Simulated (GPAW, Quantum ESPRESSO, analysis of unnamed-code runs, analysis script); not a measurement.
Computed results, one entry a study. Some values are withheld and marked by numbers in brackets.

### Where Li_Al puts its levels in Al2O3 (R-3c) (Quantum ESPRESSO)

The cell holds 80 atoms: 31 Al, 1 Li and 48 O. Its edges and angles: a = 10.292 Å, b = 10.292 Å, c = 10.292 Å, α = 55.4°, β = 55.4°, γ = 55.4°. It derives from Al2O3 (space group R-3c). Nearest the centre at fractional (0.426, 0.426, 0.426): Li2 at 0.06 Å, O49 at 1.99 Å, O26 at 1.99 Å, O20 at 1.99 Å, O47 at 2.07 Å, O18 at 2.07 Å, O25 at 2.07 Å, Al1 at 2.58 Å.

| Property | Result |
| --- | --- |
| method | Quantum ESPRESSO plane-wave DFT, PBEsol, GBRV 1.5 PBEsol potentials; relaxation of all atoms of a defect supercell (and 2 further levels or steps) |
| program | Quantum ESPRESSO 7.5 and analysis script |
| settings of one run | k points one point (1/4, 1/4, 1/4), cutoff 544.228 eV, 197 bands, valence Li: 3.0, O: 6.0, Al: 3.0 e, potential kinds Li: us, O: us, Al: us, pp set GBRV 1.5 PBEsol, ecut scale 0.9, cell from relaxed with Quantum ESPRESSO at this level in an earlier run |
| cost | 4 runs, 75 min in all on 4 MPI ranks of Arm Neoverse V2, shared host (the runs of this entry) |
| notes | Limits: one k-point off the zone centre stands for the whole zone; PBEsol makes the gap too small and tends to spread out bound carriers. |
| gap of the host | [1] |
| level (0/minus 1) | 0.43 eV above the valence top |
| level (minus 1/minus 2) | [2] |
| formation energy at charge 0, Fermi level at the valence top, the exchanged atoms from their elements | 7.14 eV |
| formation energy at charge minus 1, Fermi level at the valence top, the exchanged atoms from their elements | 7.57 eV |
| formation energy at charge minus 2, Fermi level at the valence top, the exchanged atoms from their elements | 8.49 eV |

Fill in the bracketed values.

[1] gap of the host (Al2O3): 5.99 eV. With Quantum ESPRESSO, Li_Al has (0/−1) at 0.43 and (−1/−2) at 0.92 eV above the valence top, in a gap of 5.99 eV (charges −2 to 0 were run).
[2] level (minus 1/minus 2) (LiAl31O48 (Li_Al)): 0.92 eV above the valence top. With Quantum ESPRESSO, Li_Al has (0/−1) at 0.43 and (−1/−2) at 0.92 eV above the valence top, in a gap of 5.99 eV (charges −2 to 0 were run).

[Hosts, paths, dates, database ids (printed as entryN), source tags and the programs' standing remarks are cut or masked in the printed files.]
